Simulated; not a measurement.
# The GaAs/GaP superlattice along [001]: levels across the interface, part 4 of 4

How do the two sides of the GaAs/GaP superlattice along [001] line up?

DFT, LDA, plane-wave PAW, default files, scalar-relativistic.

So far, gap on the k-mesh (eV): step 3 (layer-resolved bands, DOS and potential) 1.11.

**4. An end member: GaAs (continued)**

From the valence-band maximum. Planar mean, electrostatic potential against z:

```
z (Å)  planar mean, electrostatic potential (eV)
 0.00                                      -2.96
 0.15                                      -2.92
 0.44                                      -2.67
 0.59                                      -2.67
 0.73                                      -2.66
 1.03                                      -1.86
 1.18                                      -1.25
 1.32                                     -0.729
 1.62                                     -0.729
 1.76                                      -1.25
 1.91                                      -1.86
 2.20                                      -2.66
 2.35                                      -2.67
 2.50                                      -2.67
 2.79                                      -2.92
 2.94                                      -2.96
 3.23                                      -2.80
 3.38                                      -2.67
 3.53                                      -2.67
 3.82                                      -2.38
 3.97                                      -1.86
 4.11                                      -1.25
 4.41                                     -0.522
 4.55                                     -0.729
 4.70                                      -1.25
 5.00                                      -2.38
 5.14                                      -2.66
 5.29                                      -2.67
 5.58                                      -2.80
 5.73                                      -2.92
```

Recipe: projected DOS times atomic cross section and asymmetry factor (unpolarised light, 90° from the beam), occupied states only, Fermi edge at 300 K, a Lorentzian width of 0.1 eV growing by 0 eV per eV of binding energy, and a resolution of 0.6 eV. Curves are cut 10 eV under the photon energy, above any shell that the free atom's threshold puts out of reach, or at the lower edge of the window: 11.2 eV at 21.2 eV, 16.8 eV at 40.8 eV, 16.8 eV at 1486.7 eV and 16.8 eV at 5414.7 eV. Matrix elements of the solid and inelastic losses aren't modelled, nor non-dipole terms, which matter above 3 keV.

How the area divides among the shells (%):

| shell | 21.2 eV | 40.8 eV | 1486.7 eV | 5414.7 eV |
| --- | --- | --- | --- | --- |
| Ga 4s | 0.2 | 2.4 | 4.0 | 15.6 |
| Ga 4p | 11.6 | 1.7 | 2.2 | 3.6 |
| Ga 3d | 0.0 | 82.0 | 75.3 | 29.1 |
| As 4s | 0.1 | 3.9 | 8.1 | 33.2 |
| As 4p | 88.2 | 10.0 | 10.5 | 18.4 |

Cross sections used, in Mb an electron:

```
shell  21.2 eV  40.8 eV  1486.7 eV  5414.7 eV
Ga 4s   0.0091    0.067     5.8e-4     4.1e-5
Ga 4p     0.35    0.035     2.1e-4     6.6e-6
Ga 3d        -     0.40     0.0015     1.1e-5
As 4s   0.0061    0.082     9.1e-4     6.7e-5
As 4p      1.3     0.10     5.2e-4     1.8e-5
```

**5. An end member: GaP**

System of this step: GaP. The structure is cubic, space group F-43m (No. 216). The conventional cell has a = 5.451 Å, b = 5.451 Å, c = 5.451 Å, α = 90.00°, β = 90.00°, γ = 90.00°. Nearest to Ga lie 4 P at 2.36 Å. Nearest to P lie 4 Ga at 2.36 Å. Farther neighbours are not listed.

The pure end member fixes one end of the scale.

File input.yaml:

```yaml
crystal:
  lattice:
    - [3.8540855109, 0.0, 0.0]
    - [0.0, 3.8540855109, 0.0]
    - [0.0, 0.0, 5.4505]
  atoms:
    - { symbol: Ga, position: [0.0, 0.0, 0.0] }
    - { symbol: P, position: [0.5, 0.0, 0.25] }
    - { symbol: Ga, position: [0.5, 0.5, 0.5] }
    - { symbol: P, position: [0.0, 0.5, 0.75] }
kpoints:
  mp_grid: { grid: [8, 8, 6] }
scf:
  occupations: { method: fermi_dirac, width: 0.02 }
  n_extra_bands: 8
hamiltonian:
  xc: lda
  pseudopotentials: { kind: paw }
output:
  forces: true
  stress: true
  write_potential: true
  volumetric_format: []
  dos:
    projected: true
    de: 0.05
    e_range: [-30, 12]
    nscf_kmesh: { grid: [12, 12, 8] }
```

Started as:

```
> dft run input.yaml --threads 4 --pin off --max-ram 10240MiB --backend cpu --events-out ev --progress --plain --runs-dir out
```

Numbers of over 12 decimals in the logs are rounded to 6 here.

Log:

```text
[...]
Crystal: 4 atoms, lattice volume = 80.962 Å³
Basis set: ecut = 420 eV, 1539 PW (Γ)
Bands: 26, of which v1, the nominal top of the filled ones, is band 18 counted from 1 (17 counted from 0)
Symmetry: 16 space group operations
[...]
k-points: 60 of 384 (time reversal used)
[...]
SCF iter   1: F=—  HF=-8867.525470 eV  |F-HF|=—  |Δ(HF+E_count)|=         —  Δρ=6.44e-3  dr2=3.49e-2  ethr=1.77e-3  ⟨swp⟩=7.2  Hψ=8165  notcnv=0  defer=2
[...]
SCF iter   7: F=-8867.511865 eV  HF=-8867.511865 eV  |F-HF|=6.75e-9  |Δ(HF+E_count)|=   1.08e-7  Δρ=3.55e-6  dr2=6.73e-9  ethr=2.78e-10  ⟨swp⟩=14.5  Hψ=11338  notcnv=0
SCF 1 converged in 7 iterations: F = -8867.511865 eV  dr2 = 6.73e-9
[...]
SCF converged after 7 iterations
Free energy (F): -8867.511865 eV
[...]
Internal energy: -8867.511865 eV  (E = F + TS)
E sigma→0 (E₀):  -8867.511865 eV
Fermi energy:    7.562043 eV
[...]
--- Stress (GPa, compression-positive) ---
       -2.733124       0.000000       0.000000
        0.000000      -2.733124      -0.000000
        0.000000      -0.000000      -2.766727
  P = ⅓ Tr σ = -2.7443 GPa (-27.443 kbar)
--- Band table (eV; the first three rows and the last of 60) ---
  k-point 0: bands = [... 14 lower, 4.1315, 6.8397, 6.8400, 6.8400, 8.3379, 8.4491, 8.5186, 10.6270, ... 4 higher]
  k-point 1: bands = [... 14 lower, 4.2487, 5.9247, 6.5073, 6.5073, 8.2808, 8.8869, 9.2965, 10.3086, ... 4 higher]
  k-point 2: bands = [... 14 lower, 4.5926, 4.5926, 5.8231, 5.8231, 8.4509, 9.4918, 9.6101, 10.4715, ... 4 higher]
  k-point 59: bands = [... 14 lower, 3.2193, 3.2193, 3.3665, 3.3665, 11.4291, 11.4291, 11.6020, 11.6020, ... 4 higher]
```

Wall time 9.6 s (4 threads of Arm Neoverse V1, shared host); peak memory 0.43 GiB.

Numbers from this step:

```
free energy                                    : -8867.5119 eV
Fermi energy                                   : 7.562 eV
pressure                                       : -2.744 GPa
gap on the k-mesh                              : 1.441 eV
share of occupied states in no projected shell : 0.0026 of the occupied states in the window
```

From the valence-band maximum. The planar mean, electrostatic potential by z:

```csv
z (Å),"planar mean, electrostatic potential (eV)"
0.00,-2.52
0.27,-2.46
0.55,-2.40
0.82,-3.32
0.95,-4.20
1.23,-5.76
1.50,-5.76
1.77,-4.20
2.04,-2.69
2.32,-2.39
2.59,-2.50
2.73,-2.52
3.00,-2.46
3.27,-2.40
3.54,-3.32
3.82,-5.11
4.09,-5.98
4.36,-5.11
4.50,-4.20
4.77,-2.69
5.04,-2.39
5.31,-2.50
```

The spectra weight each projected shell by its atomic cross section (Dirac–Hartree–Slater) and angular factor, for unpolarised light with the analyser at 45° from the beam. Broadening, on top of any smearing of the DOS itself: a Gaussian of 0.2 eV and a Lorentzian of 0.2 eV plus 0 times the binding energy (full widths), Fermi edge at 77 K. Curves are cut 10 eV under the photon energy, above any shell that the free atom's threshold puts out of reach, or at the lower edge of the window: 11.2 eV at 21.2 eV, 16.3 eV at 40.8 eV, 16.3 eV at 600 eV, 16.3 eV at 1486.7 eV and 16.3 eV at 8047.8 eV. Dipole terms alone, which is rough above 3 keV; no background, satellites or final-state effects.

How the area divides among the shells (%):

```
shell  21.2 eV  40.8 eV  600 eV  1486.7 eV  8047.8 eV
Ga 4s      0.4      1.1     1.0        3.2       27.4
Ga 4p     29.0      1.2     0.9        2.2        6.6
Ga 3d      0.0     82.9    93.5       86.3       41.3
 P 3s      3.7      4.4     2.0        5.0       21.3
 P 3p     66.9     10.4     2.7        3.3        3.4
```

**6. Outcome**

**Reading.** No offset is given: the bulk runs kept a spacing along [001] that differs by 2.5 % from that of the relaxed layers, so they aren't the layers' strain state. A full set of core levels wasn't obtained in this session. At 21.2 eV the valence spectrum has its highest listed peaks within 10.8 eV at 2.0 eV (As 4p), 2.6 eV (As 4p) and 6.6 eV (As 4p). At 1486.7 eV the valence spectrum has its highest listed peaks within 13 eV at 2.7 eV (mixed, As 4p leading), 6.7 eV (mixed, Ga 4s leading) and 10.9 eV (mixed, As 4s leading), and the deeper Ga 3d line at 14.9 eV is higher still (without the spin–orbit splitting that a measurement shows). The shell named is the one with most of the intensity, cross sections included, not always the one with most states there. In the main run, from 1486.7 eV towards hard X-rays the As 4s share grows by 14 points, as its cross section falls more slowly with photon energy than those of the shells it gains on. Semilocal functionals put filled localised shells such as Ga 3d too near the top of the filled states.

[Logs are printed without paths, hosts, clocks, repeated set-up lines and the standing remarks that a program may print on its own settings, such as how far it seeks lower states.]

[Hosts, paths, dates, database ids (printed as entryN), source tags and the programs' standing remarks are cut or masked in the printed files.]

[Maps of the electrostatic potential energy from the program leave out the sawtooth potential of an applied field or a dipole correction, so their vacuum need not be flat; work functions include it.]
